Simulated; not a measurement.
# Bands by layer and vacuum level of the (100) face of CsCl-type LaMg (slab La2Mg3)

How far below the vacuum do the levels of the (100) face of CsCl-type LaMg (slab La2Mg3) lie, and where along the normal do they sit?

Method: DFT, PBEsol+U, plane-wave PAW, default files, scalar-relativistic, in the first sound run; inputs show where later runs differ.

## Step 1: Starting point

The cell holds 5 atoms: 3 Mg and 2 La. Its edges and angles: a = 3.965 Å, b = 3.965 Å, c = 21.930 Å, α = 90.0°, β = 90.0°, γ = 90.0°. It derives from LaMg. How the cell was made: not stoichiometric; both faces alike. Regions: L1, 1 atom (1 Mg); L2, 1 atom (1 La); L3, 1 atom (1 Mg); rest, 2 atoms (1 La and 1 Mg). Vacuum lies along c.

## Step 2: Relaxing the atoms

The cut or typed positions aren't at rest, and spectra shift with geometry, so the relaxation comes first. 1 atoms are held to stand for the bulk.

Contents of input.yaml:

```yaml
crystal:
  lattice:
    - [3.965, 0.0, 0.0]
    - [0.0, 3.965, 0.0]
    - [0.0, 0.0, 21.93]
  atoms:
    - { symbol: Mg, position: [1.0, 1.0, 0.680802554] }
    - { symbol: La, position: [0.5, 0.5, 0.590401277] }
    - { symbol: Mg, position: [1.0, 1.0, 0.5] }
    - { symbol: La, position: [0.5, 0.5, 0.409598723] }
    - { symbol: Mg, position: [1.0, 1.0, 0.319197446] }
kpoints:
  mp_grid: { grid: [8, 8, 1] }
scf:
  occupations: { method: fermi_dirac, width: 0.05 }
  n_extra_bands: 8
hamiltonian:
  xc: pbesol
  pseudopotentials: { kind: paw }
  hubbard: [{ species: La, l: f, u_eff: 6 }]
output:
  forces: true
  write_potential: true
  volumetric_format: []
relax:
  f_tol: 0.03
  max_steps: 45
  constraints: [{ sites: [2] }]
```

On the command line:

```bash
> dft run input.yaml --threads 2 --pin off --max-ram 4096MiB --backend cpu --events-out ev --progress --plain --runs-dir out
```

Numbers of over 12 decimals in the logs are rounded to 6 here.

What it wrote:

```text
Mg: projections on atomic orbitals take those of the free atom [He] 2s2 2p6 3s2, of charge +0.00 (hamiltonian.pseudopotentials.projection_atoms); the dataset's partial waves leave at most 2.0e-8 of an orbital's norm unspanned inside its sphere
La: projections on atomic orbitals take those of the free atom [Kr 4d10] 4f0 5s2 5p6 5d1 6s2, of charge +0.00 (hamiltonian.pseudopotentials.projection_atoms); the dataset's partial waves leave at most 1.9e-5 of an orbital's norm unspanned inside its sphere
scf.n_extra_bands = 8 over 26 filled bands (N_el = 52.0): the run solves 34 bands
Engine: dft, aarch64-unknown-linux-gnu
Pseudopotentials: kind: paw
Pseudopotential: Mg, paw, valence charge 10, recommended cutoff 420 eV (normal), Mg.paw
Pseudopotential: La, paw, valence charge 11, recommended cutoff 420 eV (normal), La.paw
Functional definition: PBEsol
  exchange = pbesol_x
  correlation = pbesol_c
Crystal: 5 atoms, lattice volume = 344.766 Å³
Basis set: ecut = 420 eV, 6793 PW (Γ), exchange–correlation on 54×54×300 points (8 copies of the dense FFT grid, shifted against one another)
Bands: 34, of which v1, the nominal top of the filled ones, is band 26 counted from 1 (25 counted from 0)
Symmetry: 16 space group operations
Space group: P4/mmm (ITA 123), of the structure as read, at distance tolerance 7.0e-5 Å
k-points: 15 of 64
Non-local potential: Mg, projectors of the file, l = 0: 3, l = 1: 2, l = 2: 1
Non-local potential: La, projectors of the file, l = 0: 3, l = 1: 2, l = 2: 2, l = 3: 3
PAW form: soft (Blöchl's): semilocal exchange-correlation on the pseudo side does not see the compensation charge
PAW frozen core: Mg, regenerated for the run's functional, and the local potential with it (the file was generated under x = pbe(κ = 0.804, μ = 0.219515), c = pbe(β = 0.066725))
PAW frozen core: La, regenerated for the run's functional, and the local potential with it (the file was generated under x = pbe(κ = 0.804, μ = 0.219515), c = pbe(β = 0.066725))
PAW one-centre angular grid: Mg, 110 points (default); XC on 64 Gauss nodes
PAW one-centre angular grid: La, 590 points (default); XC on 64 Gauss nodes
Initial density: superposition of atomic densities (neutral atoms: chi_scale 0, normalization atom)
Initial wavefunctions: pseudopotential atomic-orbital guess
Functional: x = pbesol(κ = 0.804, μ = 0.123457), c = pbesol(β = 0.046)
SCF iter   1: F=—  HF=-18059.073706 eV  |F-HF|=—  |Δ(HF+E_count)|=         —  Δρ=1.76e-2  dr2=1.38e1  ethr=3.10e-3  ⟨swp⟩=14.5  Hψ=2964  notcnv=0  defer=2
preconditioner: auto → LDOS  [metal: Δε(μ)=0.041 eV  Ē_g=3.277 eV  σ=0.050 eV  W_gap=0.20  n_scr=48 (ndim 8)  ℏωp=6.9 eV  f_vac=0.465  D(μ)=4.98/eV (n_scr^D=22)  β→1.0]
SCF iter   2: F=—  HF=-18057.327482 eV  |F-HF|=—  |Δ(HF+E_count)|=    1.75e0  Δρ=6.47e-3  dr2=1.58e0  ethr=3.10e-3  ⟨swp⟩=6.4  Hψ=1896  notcnv=0  defer=7
SCF iter   3: F=—  HF=-18057.137178 eV  |F-HF|=—  |Δ(HF+E_count)|=   1.90e-1  Δρ=2.60e-3  dr2=1.46e-1  ethr=3.04e-3  ⟨swp⟩=4.3  Hψ=892  notcnv=0  defer=6
SCF iter   4: F=—  HF=-18057.122218 eV  |F-HF|=—  |Δ(HF+E_count)|=   1.50e-2  Δρ=9.28e-4  dr2=9.17e-3  ethr=2.81e-4  ⟨swp⟩=3.4  Hψ=843  notcnv=0  defer=9
SCF iter   5: F=—  HF=-18057.120639 eV  |F-HF|=—  |Δ(HF+E_count)|=   1.58e-3  Δρ=3.45e-4  dr2=1.30e-3  ethr=1.76e-5  ⟨swp⟩=2.9  Hψ=930  notcnv=0  defer=9
SCF iter   6: F=—  HF=-18057.120394 eV  |F-HF|=—  |Δ(HF+E_count)|=   2.46e-4  Δρ=1.34e-4  dr2=7.50e-5  ethr=2.50e-6  ⟨swp⟩=2.0  Hψ=828  notcnv=0  defer=9
SCF iter   7: F=-18057.120383 eV  HF=-18057.120384 eV  |F-HF|=8.77e-7  |Δ(HF+E_count)|=   1.01e-5  Δρ=3.46e-5  dr2=6.85e-6  ethr=4.33e-8  ⟨swp⟩=12.6  Hψ=4790  notcnv=0
SCF 1 converged in 7 iterations: F = -18057.120383 eV  dr2 = 6.85e-6
  greatest PAW one-centre occupation: 1.000 electrons in one spin orbital (limit 2), on the Mg atom at site 2 (counted from 0), in its partial waves of l = 0
relax step   1: F+E_penalty+E_count = -18057.12038264 eV  Δ(F+E_penalty+E_count) = +0.000e0 eV  max|allowed force component| = 5.507e-2 eV/Å  Δτ_max = 0.0000 Å  (7 SCF iters, dr2 threshold 2.25e-5 eV, accepted)
Initial density: handed on by an earlier stage of this run
Initial wavefunctions: those handed on with the density
iter 1 solved again at ethr=4.22e-5 eV; its pass at ethr=3.10e-3 eV (dr2=2.20e-2 eV) is discarded
SCF iter   1: F=—  HF=-18057.124132 eV  |F-HF|=—  |Δ(HF+E_count)|=         —  Δρ=8.52e-4  dr2=2.10e-2  ethr=4.22e-5  ⟨swp⟩=2.0  Hψ=1760  notcnv=0  defer=9
preconditioner: auto → LDOS  [metal: Δε(μ)=0.080 eV  Ē_g=3.145 eV  σ=0.050 eV  W_gap=0.34  n_scr=48 (ndim 8)  ℏωp=6.9 eV  f_vac=0.471  D(μ)=5.32/eV (n_scr^D=22)  β→1.0]
SCF iter   2: F=—  HF=-18057.121811 eV  |F-HF|=—  |Δ(HF+E_count)|=   2.32e-3  Δρ=1.75e-4  dr2=3.08e-4  ethr=4.05e-5  ⟨swp⟩=1.9  Hψ=533  notcnv=0  defer=9
SCF iter   3: F=—  HF=-18057.121779 eV  |F-HF|=—  |Δ(HF+E_count)|=   3.18e-5  Δρ=9.01e-5  dr2=9.15e-5  ethr=5.91e-7  ⟨swp⟩=2.1  Hψ=875  notcnv=0  defer=9
SCF iter   4: F=—  HF=-18057.121851 eV  |F-HF|=—  |Δ(HF+E_count)|=   7.17e-5  Δρ=3.87e-5  dr2=7.61e-6  ethr=1.76e-7  ⟨swp⟩=2.0  Hψ=820  notcnv=0  defer=9
SCF iter   5: F=—  HF=-18057.121847 eV  |F-HF|=—  |Δ(HF+E_count)|=   3.06e-6  Δρ=9.86e-6  dr2=5.04e-7  ethr=1.46e-8  ⟨swp⟩=2.0  Hψ=867  notcnv=0  defer=9
SCF iter   6: F=-18057.121847 eV  HF=-18057.121847 eV  |F-HF|=2.08e-9  |Δ(HF+E_count)|=   2.23e-8  Δρ=2.70e-6  dr2=2.94e-8  ethr=1.92e-10  ⟨swp⟩=11.1  Hψ=3569  notcnv=0
SCF 2 converged in 6 iterations: F = -18057.121847 eV  dr2 = 2.94e-8
relax step   2: F+E_penalty+E_count = -18057.12184747 eV  Δ(F+E_penalty+E_count) = -1.465e-3 eV  max|allowed force component| = 3.374e-3 eV/Å  Δτ_max = 0.0233 Å  (6 SCF iters, accepted)
NSCF: frozen V_eff on 15 k-points
the search or the solves at the SCF's close seem to have found levels that the self-consistency loop had missed (the run counts 1). By its estimate they hold under 1e-12 electrons; where the run keeps them, the occupations were computed again with them
WARN: The output density's exchange-correlation potential varies sharply where the density is thin. Do not read a vacuum level from v_tot or v_xc, or from such a field of the output density. On a cell that repeats whose density bears no net charge and no dipole along the vacuum's axis use v_es (v_loc + v_h of the components); under efield.dipole_correction with no amplitude use v_es + v_field, which holds any externa [...]
SCF converged after 6 iterations
Free energy (F): -18057.121847 eV
Harris-Foulkes:  -18057.121847 eV  (|F-HF|=2.08e-9)
Internal energy: -18057.077839 eV  (E = F + TS)
E sigma→0 (E₀):  -18057.099843 eV
Entropy (-TS):   -0.044009 eV (-8.802 meV/atom)
Fermi energy:    1.526956 eV
--- Per-component energies (eV) ---
  E_band       = -1494.919004
  E_kinetic    = 605.602447
  E_local      = -23598.378825  (includes V_loc(G=0)·N_el)
  E_nonlocal   = 478.695192
  E_hartree    = 10813.670768
  E_xc         = -357.609132
  E_vxc        = -399.188040  (∫ρ·V_xc dr)
  E_hubbard    = 0.134716  (on-site DFT+U / exact-exchange correction)
  E_vhub       = 0.134446  (the Hubbard potential's part of the band-sum identity)
  E_paw        = -11498.660234  (= ΣΔE_a)
  E_vpaw       = -209.130200  (= ΣTr[D̂ρ^β])
  E_aug_tail   = -0.000005  (compensation charges beyond the density's cutoff)
  E_ewald      = 5498.951631
  E_core_change = 0.515606  (= ΣΔE_core)
  E_smearing   = -0.044009  (= −TS)
  E_closure    = -0.000000  (closes the sum)
  Σ components = -18057.121847   (vs F -18057.121847, Δ=0.00e0)
--- Forces (eV/Å), atoms counted from 1 ---
  atom   1  Mg     0.00000000     0.00000000    -0.00331782
  atom   2  La     0.00000000     0.00000000    -0.00337391
  atom   3  Mg     0.00000000     0.00000000     0.00000000
  atom   4  La     0.00000000     0.00000000     0.00337391
  atom   5  Mg     0.00000000     0.00000000     0.00331782
  max |Σ_I F_I| component: 5.43e-28 eV/Å
--- Band table (eV; the first three rows and the last of 15) ---
  k-point 0: bands = [... 22 lower, -0.9196, 0.1217, 0.9133, 1.0251, 1.4126, 3.0832, 3.0832, 3.2769, ... 4 higher]
  k-point 1: bands = [... 22 lower, -0.8992, 0.2953, 0.9925, 1.1464, 1.5461, 2.5813, 3.1596, 3.3543, ... 4 higher]
  k-point 2: bands = [... 22 lower, -0.8972, 0.7111, 1.0845, 1.3328, 1.7270, 2.1895, 2.7816, 3.3381, ... 4 higher]
  k-point 14: bands = [... 22 lower, 0.3246, 0.3246, 1.4385, 1.4385, 2.0361, 2.3864, 2.5286, 2.5286, ... 4 higher]
Occupation matrices written to <dir>
--- Relaxed structure (2 steps of the walk, 2 accepted, 0 SCFs on fresh bases) ---
  F+E_penalty+E_count = -18057.12184747 eV   max|allowed force component| = 3.374e-3 eV/Å
  atoms:
    - { symbol: Mg, position: [1.0, 1.0, 0.679985] }
    - { symbol: La, position: [0.5, 0.5, 0.589337] }
    - { symbol: Mg, position: [1.0, 1.0, 0.5] }
    - { symbol: La, position: [0.5, 0.5, 0.410663] }
    - { symbol: Mg, position: [1.0, 1.0, 0.320015] }
```

Elapsed: 16 s, on 2 threads of Arm Neoverse V1, shared host; peak memory 0.7 GiB.

The steps of the relaxation:

```
step  energy less that of the first step (eV)  largest force component (eV/Å)
   1                                   0.0000                          0.0551
   2                                  -0.0015                          0.0034
```

Forces are held to the 16 operations that the run works with; a distortion that breaks them can't arise in this run.

The atoms that moved most (Å):

```
atom     dx     dy      dz  length
 La2  0.000  0.000  -0.023   0.023
 La4  0.000  0.000   0.023   0.023
 Mg1  0.000  0.000  -0.018   0.018
 Mg5  0.000  0.000   0.018   0.018
```

The relaxed structure:

```cif
data_structure
_symmetry_space_group_name_H-M 'P 1'
_symmetry_Int_Tables_number 1
_cell_length_a 3.9650
_cell_length_b 3.9650
_cell_length_c 21.9300
_cell_angle_alpha 90.000
_cell_angle_beta 90.000
_cell_angle_gamma 90.000
_cell_volume 344.77
loop_
_atom_site_label
_atom_site_type_symbol
_atom_site_fract_x
_atom_site_fract_y
_atom_site_fract_z
_atom_site_occupancy
Mg1 Mg 0.00000 0.00000 0.67999 1
La2 La 0.50000 0.50000 0.58934 1
Mg3 Mg 0.00000 0.00000 0.50000 1
La4 La 0.50000 0.50000 0.41066 1
Mg5 Mg 0.00000 0.00000 0.32001 1
```

Numbers from this step:

```
free energy               : -18057.1218 eV
energy at zero smearing   : -18057.0998 eV
smearing term TS          : 0.04401 eV
Fermi energy              : 1.527 eV
symmetry operations       : 16
work function, upper face : 3.438 eV
work function, lower face : 3.438 eV
```

The relaxation ends 0.3 meV an atom lower, with a largest force component of 0.0034 eV/Å on the free atoms.

## Step 3: Bands by layer

This is the main run. States are solved along the surface zone's path and weighed by where they lie along the normal, since photoemission sees the top layers.

Contents of input.yaml:

```yaml
crystal:
  lattice:
    - [3.965, 0.0, 0.0]
    - [0.0, 3.965, 0.0]
    - [0.0, 0.0, 21.93]
  atoms:
    - { symbol: Mg, position: [1.0, 1.0, 0.6799853773] }
    - { symbol: La, position: [0.5, 0.5, 0.5893373249] }
    - { symbol: Mg, position: [1.0, 1.0, 0.5] }
    - { symbol: La, position: [0.5, 0.5, 0.4106626751] }
    - { symbol: Mg, position: [1.0, 1.0, 0.3200146227] }
kpoints:
  mp_grid: { grid: [10, 10, 1] }
scf:
  occupations: { method: fermi_dirac, width: 0.05 }
  n_extra_bands: 11
hamiltonian:
  xc: pbesol
  pseudopotentials: { kind: paw }
  hubbard: [{ species: La, l: f, u_eff: 6 }]
output:
  forces: true
  write_potential: true
  volumetric_format: []
  efg: { contact_densities: true }
  dos:
    projected: true
    de: 0.05
    e_range: [-30, 12]
    method: { smearing: { sigma: 0.15, scheme: gaussian } }
  eigenstates:
    kpoints:
      - [0.5, 0.5, 0.0]
      - [0.475, 0.475, 0.0]
      - [0.45, 0.45, 0.0]
      - [0.425, 0.425, 0.0]
      - [0.4, 0.4, 0.0]
      - [0.375, 0.375, 0.0]
      # [... 40 more points ...]
      - [0.5, 0.42857143, 0.0]
      - [0.5, 0.46428571, 0.0]
    e_range: [-8.0, 4.0]
    unfold:
      supercell_matrix: [[1, 0, 0], [0, 1, 0], [0, 0, 1]]
      layers:
        axis: 3
        edges: [0.137616, 0.432997, 0.433097, 0.566903, 0.567003, 0.862383]
```

What it wrote:

```text
[...]
La: output.efg is read without spin–orbit coupling, which moves field gradients at and beside such atoms by some per cent and up to a factor of two; PAW files take it under magnetization.noncollinear and magnetization.spin_orbit
[...]
Crystal: 5 atoms, lattice volume = 344.766 Å³
Basis set: ecut = 420 eV, 6793 PW (Γ), exchange–correlation on 54×54×300 points (8 copies of the dense FFT grid, shifted against one another)
Bands: 37, of which v1, the nominal top of the filled ones, is band 26 counted from 1 (25 counted from 0)
Symmetry: 16 space group operations
[...]
k-points: 21 of 100
[...]
SCF iter   1: F=—  HF=-18059.113811 eV  |F-HF|=—  |Δ(HF+E_count)|=         —  Δρ=1.77e-2  dr2=1.43e1  ethr=3.10e-3  ⟨swp⟩=14.4  Hψ=4482  notcnv=0  defer=12
[...]
SCF iter   8: F=-18057.127101 eV  HF=-18057.127101 eV  |F-HF|=1.92e-8  |Δ(HF+E_count)|=   2.07e-7  Δρ=5.44e-6  dr2=9.88e-8  ethr=1.92e-10  ⟨swp⟩=38.8  Hψ=8575  notcnv=0
[...]
SCF 1 converged in 8 iterations: F = -18057.127101 eV  dr2 = 9.88e-8
[...]
NSCF: frozen V_eff on 48 k-points
[...]
SCF converged after 8 iterations
Free energy (F): -18057.127101 eV
[...]
Internal energy: -18057.091933 eV  (E = F + TS)
E sigma→0 (E₀):  -18057.109517 eV
Entropy (-TS):   -0.035168 eV (-7.034 meV/atom)
Fermi energy:    1.496720 eV
[...]
--- Forces (eV/Å), atoms counted from 1 ---
  atom   1  Mg     0.00000000     0.00000000    -0.01161146
  atom   2  La    -0.00000000     0.00000000     0.02234857
  atom   3  Mg     0.00000000    -0.00000000     0.00000000
  atom   4  La    -0.00000000     0.00000000    -0.02234857
  atom   5  Mg     0.00000000     0.00000000     0.01161146
  max |Σ_I F_I| component: 1.74e-27 eV/Å
--- PAW observables at the nuclei: V_zz in 10²¹ V/m², potentials from the cell's mean, atoms counted from 1 ---
  atom   1  Mg V_zz =    +0.633857   η = 0.0000   by run symmetry: allowed
            electrostatic potential = -1094.735789 V   contact ρ = 7769.285368 e/Å³
  atom   2  La V_zz =    +0.967804   η = 0.0000   by run symmetry: allowed
            electrostatic potential = -9863.439471 V   contact ρ = 2244061.796298 e/Å³
  atom   3  Mg V_zz =    -0.082990   η = 0.0000   by run symmetry: allowed
            electrostatic potential = -1095.653212 V   contact ρ = 7767.949916 e/Å³
  atom   4  La V_zz =    +0.967804   η = 0.0000   by run symmetry: allowed
            electrostatic potential = -9863.439471 V   contact ρ = 2244061.796298 e/Å³
  atom   5  Mg V_zz =    +0.633857   η = 0.0000   by run symmetry: allowed
            electrostatic potential = -1094.735789 V   contact ρ = 7769.285368 e/Å³
--- Band table (eV; the first three rows and the last of 21) ---
  k-point 0: bands = [... 22 lower, -0.9197, 0.1248, 0.9131, 1.0261, 1.4125, 3.0810, 3.0810, 3.2742, ... 7 higher]
  k-point 1: bands = [... 22 lower, -0.9051, 0.2380, 0.9676, 1.1056, 1.5008, 2.6955, 3.1304, 3.4632, ... 7 higher]
  k-point 2: bands = [... 22 lower, -0.8892, 0.5375, 1.0713, 1.2754, 1.6876, 2.2938, 2.9611, 3.2643, ... 7 higher]
  k-point 20: bands = [... 22 lower, 0.3249, 0.3249, 1.4315, 1.4315, 2.0279, 2.3898, 2.5271, 2.5271, ... 7 higher]
Occupation matrices written to <dir>
```

Run time: 35 s. Hardware: 2 threads; peak memory 1.1 GiB; 68 s of CPU time.

Numbers from this step:

```yaml
free_energy: -18057.1271 eV
energy_at_zero_smearing: -18057.1095 eV
smearing_term_ts: 0.03517 eV
fermi_energy: 1.497 eV
zero_of_energy: Fermi level
share_of_occupied_states_in_no_projected_shell: 0.0293 of the occupied states in the window
dos_at_the_fermi_level: 4.660 states/eV/cell
work_function_upper_face: 3.469 eV
work_function_lower_face: 3.469 eV
```

A(k,E), total over k along the path and E. Zero: Fermi level.

Ten even steps from '0' (0.0 eV⁻¹) to '9' (6.0 eV⁻¹), each cell a mean:
```
016644346442435533100024333310
332551002985444797433368986333
336787679545667558998863236533
133348873355553233444310233451
864332222210001322235667632248
320134564200000133476685121133
666212665443334444410003644876
002687333355655346510002355100
553200001321112320133321133355
012310000001110000002234323310
332344321000000000026775653333
323323311222222223563333223333
000001222100000022210000000000
000000021222222212000000000000
000000001210001220000000000000
000000000023222000000000000000
000000000000000000000000000000
000000000000000000000000000000
000000000000000000000000000000
000000000000000000000000000000
000000000000000000000000000000
000000000000000000000000000000
```
Columns: k along the path (Å⁻¹) from 0 to 2.71; rows upwards: E (eV) from -7.7 to 3.07.

A(k,E), top over k along the path and E. Zero: Fermi level.

Ten even steps from '0' (0.00 eV⁻¹) to '9' (2.50 eV⁻¹), each cell a mean:
```
005534345442334532100023333210
332551002884344798422257876333
335686568534556436899863235433
122236763233332232333310222341
654232221200001221123456521237
220234564200000133466564111122
666201444433333433310002544776
002564222244544334410002355100
221100001221112210033321111122
001210000001110000002223222210
332344221000000000026665653333
222212311222222223542111112222
000001123100000133100000000000
000000011233333211000000000000
000000001110000110000000000000
000000000012121000000000000000
000000000000000000000000000000
000000000000000000000000000000
000000000000000000000000000000
000000000000000000000000000000
000000000000000000000000000000
000000000000000000000000000000
```
Columns: k along the path (Å⁻¹) from 0 to 2.71; rows upwards: E (eV) from -7.7 to 3.07.

A(k,E), middle over k along the path and E. Zero: Fermi level.

Values in eV⁻¹, 12 rows by 16 columns, each cell a mean:
```
0.18 0.80 0.67 0.19 0.47 0.80 0.54 0.54 0.70 0.41 0.33 0.45 0.95 0.83 0.54 0.18
0.26 0.63 1.13 1.13 0.96 0.82 1.28 1.14 0.98 1.10 0.94 0.66 0.36 0.51 0.74 0.26
1.13 0.65 0.37 0.58 0.73 0.57 0.09 0.34 0.56 0.74 0.99 1.24 0.93 0.72 0.58 1.17
0.52 0.64 0.47 1.25 0.95 0.67 0.46 0.55 0.73 0.57 0.36 0.27 0.66 0.59 0.61 0.54
1.10 0.86 0.98 0.15 0.27 0.39 0.57 0.48 0.36 0.55 0.48 0.14 0.18 0.71 0.83 1.13
0.27 0.52 0.45 0.34 0.21 0.09 0.11 0.09 0.08 0.07 0.25 0.77 0.74 0.51 0.57 0.28
0.40 0.44 0.53 0.40 0.23 0.31 0.27 0.29 0.35 0.50 0.86 0.74 0.69 0.56 0.44 0.40
0.01 0.01 0.02 0.23 0.49 0.16 0.10 0.11 0.40 0.43 0.03 0.02 0.01 0.01 0.01 0.01
0.01 0.01 0.01 0.01 0.04 0.43 0.44 0.48 0.16 0.01 0.01 0.01 0.01 0.01 0.01 0.01
0.00 0.00 0.00 0.00 0.01 0.01 0.01 0.01 0.01 0.00 0.00 0.00 0.00 0.00 0.00 0.00
0.00 0.00 0.00 0.00 0.00 0.00 0.00 0.00 0.00 0.00 0.00 0.00 0.00 0.00 0.00 0.00
0.00 0.00 0.00 0.00 0.00 0.00 0.00 0.00 0.00 0.00 0.00 0.00 0.00 0.00 0.00 0.00
```
Columns: k along the path (Å⁻¹) from 0 to 2.71; rows upwards: E (eV) from -7.7 to 3.07.

(Continued in part 2 of 3.)

[Logs are printed without paths, hosts, clocks, repeated set-up lines and the standing remarks that a program may print on its own settings, such as how far it seeks lower states.]

[Hosts, paths, dates, database ids (printed as entryN), source tags and the programs' standing remarks are cut or masked in the printed files.]

[Maps of the electrostatic potential energy from the program leave out the sawtooth potential of an applied field or a dipole correction, so their vacuum need not be flat; work functions include it.]
